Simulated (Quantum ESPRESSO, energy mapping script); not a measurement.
# MnPt: energy mapping under PBE, QE, GBRV (isotropic strain to volume × 0.94), part 2 of 2

Wanted: the magnetic order of MnPt, its couplings and an estimate of its ordering temperature, by PBE, QE, GBRV.

PBE; plane waves, collinear spin, no spin–orbit coupling.

So far. Step 6 (Order 5: parallel, cell C of 4 atoms): The run ends ferromagnetic. For each magnetic atom its energy differs from the parallel run of the first cell by 1.43 meV, an error that one common reference would have brought in. Step 7 (Run 6 (compensated +−; cell C, 4 atoms)): The run ends antiferromagnetic, 396.81 meV a magnetic atom below the parallel order of its cell (energies taken at zero occupation width, not the printed F).

## (8) Parallel start in cell D (4 atoms)

Level of this step: PBE, GBRV potentials (Quantum ESPRESSO).

A new cell needs its own zero of energy.

This run holds the same structure in another cell (a 3.585 → 3.921 Å, c 3.921 → 4.532 Å, α 90.0 → 115.6°, β 90.0 → 115.6°).

Contents of pw.in:

```
&control
  calculation = 'scf'
  prefix = 'pw'
  outdir = './tmp/'
  pseudo_dir = './pseudo/'
  verbosity = 'low'
/
&system
  ibrav = 0
  nat = 4
  ntyp = 2
  ecutwfc = 45
  ecutrho = 360
  nbnd = 52
  occupations = 'smearing'
  smearing = 'fd'
  degauss = 0.00734986
  nspin = 2
  starting_magnetization(1) = 0.2333
/
&electrons
  conv_thr = 1.0e-08
  electron_maxstep = 120
  mixing_beta = 0.3
  mixing_mode = 'plain'
/
ATOMIC_SPECIES
  Mn 54.9380 Mn.upf
  Pt 195.0840 Pt.upf
CELL_PARAMETERS angstrom
  2.77222869 2.77222869 0.00000000
  2.77222869 -2.77222869 0.00000000
  -2.77222869 0.00000000 -3.58528516
ATOMIC_POSITIONS crystal
  Mn 0.00000000 0.00000000 0.00000000
  Mn 0.50000000 0.50000000 0.00000000
  Pt 0.25000000 0.75000000 0.50000000
  Pt 0.75000000 0.25000000 0.50000000
K_POINTS automatic
  9 9 9 0 0 0
```

On the command line:

```bash
> OMP_NUM_THREADS=1 mpirun -n 8 pw.x -nk 8 -in pw.in > pw.out
```

Output:

```text
[banner, memory and clock lines left out]
Program PWSCF v.7.5 starts
[...]
unit-cell volume          =     371.8848 (a.u.)^3
     number of atoms/cell      =            4
[...]
number of electrons       =        62.00
     number of Kohn-Sham states=           52
     kinetic-energy cutoff     =      45.0000  Ry
     charge density cutoff     =     360.0000  Ry
[...]
internal energy E=F+TS    =    -843.88381964 Ry
     The total energy is F=E-TS. E is the sum of the following terms:
     one-electron contribution =    -219.15500220 Ry
     hartree contribution      =     155.67516300 Ry
     xc contribution           =    -167.41147998 Ry
     ewald contribution        =    -612.99250046 Ry
     total magnetization       =     7.89 Bohr mag/cell
     absolute magnetization    =     8.09 Bohr mag/cell
     convergence has been achieved in  16 iterations
[key lines of the parts left out:]
!    total energy              =    -843.89166664 Ry
the Fermi energy is    20.4897 ev
```

The job ended after 42 s (8 MPI ranks of Arm Neoverse V2, shared host; peak memory 0.97 GiB).

The run ends ferromagnetic. For each magnetic atom its energy differs from the parallel run of the first cell by -3.09 meV, an error that one common reference would have brought in.

## (9) Compensated +− start in cell D (4 atoms)

This order reverses 4 of the 4 neighbours at 2.77 Å, 2 of the 2 neighbours at 3.58 Å and 0 of the 4 neighbours at 3.92 Å, counted for an average magnetic atom.

pw.in: that of step 8 with these lines changed.

```diff
@@ -10,6 +10,6 @@
   nat = 4
-  ntyp = 2
+  ntyp = 3
   ecutwfc = 45
   ecutrho = 360
-  nbnd = 52
+  nbnd = 49
   occupations = 'smearing'
@@ -19,2 +19,3 @@
   starting_magnetization(1) = 0.2333
+  starting_magnetization(2) = -0.2333
 /
@@ -27,3 +28,4 @@
 ATOMIC_SPECIES
-  Mn 54.9380 Mn.upf
+  Mn1 54.9380 Mn.upf
+  Mn2 54.9380 Mn.upf
   Pt 195.0840 Pt.upf
@@ -34,4 +36,4 @@
 ATOMIC_POSITIONS crystal
-  Mn 0.00000000 0.00000000 0.00000000
-  Mn 0.50000000 0.50000000 0.00000000
+  Mn1 0.00000000 0.00000000 0.00000000
+  Mn2 0.50000000 0.50000000 0.00000000
   Pt 0.25000000 0.75000000 0.50000000
```

Output:

```text
[banner, memory and clock lines left out]
Program PWSCF v.7.5 starts
[...]
unit-cell volume          =     371.8848 (a.u.)^3
     number of atoms/cell      =            4
[...]
number of electrons       =        62.00
     number of Kohn-Sham states=           49
     kinetic-energy cutoff     =      45.0000  Ry
     charge density cutoff     =     360.0000  Ry
[...]
internal energy E=F+TS    =    -843.93149649 Ry
     The total energy is F=E-TS. E is the sum of the following terms:
     one-electron contribution =    -219.03116707 Ry
     hartree contribution      =     155.44173300 Ry
     xc contribution           =    -167.34956196 Ry
     ewald contribution        =    -612.99250046 Ry
     total magnetization       =    -0.00 Bohr mag/cell
     absolute magnetization    =     7.39 Bohr mag/cell
     convergence has been achieved in  13 iterations
[key lines of the parts left out:]
!    total energy              =    -843.93617644 Ry
the Fermi energy is    20.3989 ev
```

Elapsed: 33 s, on 8 MPI ranks; peak memory 0.98 GiB.

The run ends antiferromagnetic, 313.57 meV a magnetic atom below the parallel order of its cell (energies taken at zero occupation width, not the printed F).

## (10) Run 9 (parallel; cell E, 4 atoms)

The parallel order again, as the reference for this cell.

This run holds the same structure in another cell (a 3.921 → 2.772 Å, b 3.921 → 3.585 Å, c 4.532 → 5.544 Å, α 115.6 → 90.0°, β 115.6 → 90.0°).

Contents of pw.in:

```
&control
  calculation = 'scf'
  prefix = 'pw'
  outdir = './tmp/'
  pseudo_dir = './pseudo/'
  verbosity = 'low'
/
&system
  ibrav = 0
  nat = 4
  ntyp = 2
  ecutwfc = 45
  ecutrho = 360
  nbnd = 52
  occupations = 'smearing'
  smearing = 'fd'
  degauss = 0.00734986
  nspin = 2
  starting_magnetization(1) = 0.2333
/
&electrons
  conv_thr = 1.0e-08
  electron_maxstep = 120
  mixing_beta = 0.3
  mixing_mode = 'plain'
/
ATOMIC_SPECIES
  Mn 54.9380 Mn.upf
  Pt 195.0840 Pt.upf
CELL_PARAMETERS angstrom
  -2.77222869 0.00000000 0.00000000
  0.00000000 0.00000000 -3.58528516
  0.00000000 -5.54445738 0.00000000
ATOMIC_POSITIONS crystal
  Mn 0.00000000 0.00000000 0.50000000
  Mn 0.00000000 0.00000000 0.00000000
  Pt 0.50000000 0.50000000 0.25000000
  Pt 0.50000000 0.50000000 0.75000000
K_POINTS automatic
  12 9 6 0 0 0
```

Output:

```text
[banner, memory and clock lines left out]
Program PWSCF v.7.5 starts
[...]
unit-cell volume          =     371.8848 (a.u.)^3
     number of atoms/cell      =            4
[...]
number of electrons       =        62.00
     number of Kohn-Sham states=           52
     kinetic-energy cutoff     =      45.0000  Ry
     charge density cutoff     =     360.0000  Ry
[...]
internal energy E=F+TS    =    -843.88273469 Ry
     The total energy is F=E-TS. E is the sum of the following terms:
     one-electron contribution =    -219.14572282 Ry
     hartree contribution      =     155.67047739 Ry
     xc contribution           =    -167.41498880 Ry
     ewald contribution        =    -612.99250046 Ry
     total magnetization       =     7.94 Bohr mag/cell
     absolute magnetization    =     8.13 Bohr mag/cell
     convergence has been achieved in  15 iterations
[key lines of the parts left out:]
!    total energy              =    -843.89123408 Ry
the Fermi energy is    20.4762 ev
```

Run time: 66 s. Hardware: 8 MPI ranks; peak memory 1.1 GiB.

The run ends ferromagnetic. For each magnetic atom its energy differs from the parallel run of the first cell by 2.07 meV, an error that one common reference would have brought in.

## (11) Run 10 (compensated +−; cell E, 4 atoms)

This order reverses 2 of the 4 neighbours at 2.77 Å, 0 of the 2 neighbours at 3.58 Å and 4 of the 4 neighbours at 3.92 Å, counted for an average magnetic atom.

pw.in: that of step 10 with these lines changed.

```diff
@@ -10,6 +10,6 @@
   nat = 4
-  ntyp = 2
+  ntyp = 3
   ecutwfc = 45
   ecutrho = 360
-  nbnd = 52
+  nbnd = 49
   occupations = 'smearing'
@@ -19,2 +19,3 @@
   starting_magnetization(1) = 0.2333
+  starting_magnetization(2) = -0.2333
 /
@@ -27,3 +28,4 @@
 ATOMIC_SPECIES
-  Mn 54.9380 Mn.upf
+  Mn1 54.9380 Mn.upf
+  Mn2 54.9380 Mn.upf
   Pt 195.0840 Pt.upf
@@ -34,4 +36,4 @@
 ATOMIC_POSITIONS crystal
-  Mn 0.00000000 0.00000000 0.50000000
-  Mn 0.00000000 0.00000000 0.00000000
+  Mn1 0.00000000 0.00000000 0.50000000
+  Mn2 0.00000000 0.00000000 0.00000000
   Pt 0.50000000 0.50000000 0.25000000
```

Output:

```text
[banner, memory and clock lines left out]
Program PWSCF v.7.5 starts
[...]
unit-cell volume          =     371.8848 (a.u.)^3
     number of atoms/cell      =            4
[...]
number of electrons       =        62.00
     number of Kohn-Sham states=           49
     kinetic-energy cutoff     =      45.0000  Ry
     charge density cutoff     =     360.0000  Ry
[...]
internal energy E=F+TS    =    -843.92421624 Ry
     The total energy is F=E-TS. E is the sum of the following terms:
     one-electron contribution =    -219.08009152 Ry
     hartree contribution      =     155.53287757 Ry
     xc contribution           =    -167.38450184 Ry
     ewald contribution        =    -612.99250046 Ry
     total magnetization       =    -0.00 Bohr mag/cell
     absolute magnetization    =     7.63 Bohr mag/cell
     convergence has been achieved in  14 iterations
[key lines of the parts left out:]
!    total energy              =    -843.92837920 Ry
the Fermi energy is    20.4797 ev
```

The job ended after 59 s (8 MPI ranks; peak memory 1.1 GiB; 7.9 min of CPU time).

The run ends antiferromagnetic, 267.44 meV a magnetic atom below the parallel order of its cell (energies taken at zero occupation width, not the printed F).

## (12) Mapping onto a Heisenberg model

Each energy difference is a sum of couplings weighted by the pairs that the order reverses. A few near shells are fitted to the differences by least squares. Energies are those extrapolated to zero occupation width, not the free energies F.

The orders that converged (zero: parallel moments in the same cell):

```tsv
order	atoms	energy (meV a magnetic atom)	moments (μB)	moments kept as typed	opposed neighbours at 2.77, 3.58, 3.92 Å
parallel in cell A	4	0.00	3.53	yes	0, 0, 0
compensated +− in cell A	4	-69.85	3.49	yes	2, 2, 4
parallel in cell B	4	0.00	3.54	yes	0, 0, 0
compensated +− in cell B	4	-75.61	3.56	yes	0, 2, 0
parallel in cell C	4	0.00	3.51	yes	0, 0, 0
compensated +− in cell C	4	-396.81	3.56	yes	4, 0, 0
parallel in cell D	4	0.00	3.52	yes	0, 0, 0
compensated +− in cell D	4	-313.57	3.47	yes	4, 2, 0
parallel in cell E	4	0.00	3.53	yes	0, 0, 0
compensated +− in cell E	4	-267.44	3.53	yes	2, 0, 4
```

Fitted to E = −Σ J e·e over ordered pairs of unit vectors (J > 0 favours parallel moments):

```tsv
pair	distance (Å)	neighbours	J (meV)
Mn–Mn	2.77	4	-41.9
Mn–Mn	3.58	2	14.2
Mn–Mn	3.92	4	2.38
Mn–Mn	4.53	8	-6.07
```

These orders cannot tell some unfitted shells from fitted ones: the value at 2.77 Å holds J(2.77) + 2 J(6.20), the value at 3.58 Å holds J(3.58) + 4 J(6.60) and the value at 4.53 Å holds J(4.53) + 2 J(7.16); other unfitted shells add to the values wholly or in part.

Adding the shell at 5.31 Å gives -40, 25, 3.5, -5.0 and -6.1 meV, an exact solve that tests nothing.

Limits of this fit: it misses the energies by up to 70 meV, so no temperature is drawn.

## (13) Against the first cell

The first set of orders, under PBE, QE, GBRV, isotropic strain to volume × 1, took 68 min of CPU time summed over its finished orders (seed run apart), these 65 min.

```tsv
quantity	this set	first set
J at 2.77 Å (2.83 Å in the first set), meV	-41.9	-36.3
J at 3.58 Å (3.66 Å in the first set), meV	14.2	14.4
J at 3.92 Å (4.00 Å in the first set), meV	2.38	3.15
J at 4.53 Å (4.63 Å in the first set), meV	-6.07	-5.52
```

The coupling that led in the first set goes from -36.3 to -41.9 meV.

## (14) Outcome

```json
{
  "lowest order tried": "compensated +− in cell C",
  "largest fitted value (a combination of shells), Mn–Mn at 2.77 Å": "-41.9 meV"
}
```

Of the orders tried, MnPt (isotropic strain to volume × 0.94) prefers the order “compensated +− in cell C” under PBE, QE, GBRV, with 4 of 4 neighbours at 2.77 Å, 0 of 2 neighbours at 3.58 Å and 0 of 4 neighbours at 3.92 Å opposed. The largest fitted value is -42 meV, at 2.77 Å. It is a combination of shells that these orders cannot split, so neither its size nor its sign can be laid on that pair alone. The orders also reverse pairs at 5.31 Å, which are not fitted, so the fitted values hold their part too. No fitted order reverses the pairs at 5.54 Å, so their coupling is unknown and is set to zero in the model. With 5 differences for 4 couplings the fit misses by 70 meV at most, which is not small: farther shells, terms beyond the Heisenberg form or the mesh can cause that. In the fitted orders moments change by up to 1.5 % against the parallel run of the same cell, so their size stays put. Every order is gapless on its mesh at this level. In a metal exchange reaches farther, and a short model of fixed moments is less apt.

[Logs and program files are shortened in this print: banners, set-up blocks, solver, clock and traceback lines can be left out without a mark of their own.]

[Logs are printed without paths, hosts, clocks, repeated set-up lines and the standing remarks that a program may print on its own settings, such as how far it seeks lower states.]

[Hosts, paths, dates, database ids (printed as entryN), source tags and the programs' standing remarks are cut or masked in the printed files.]

[Where a cell is said to come from a database of computed structures, the database is the Materials Project.]
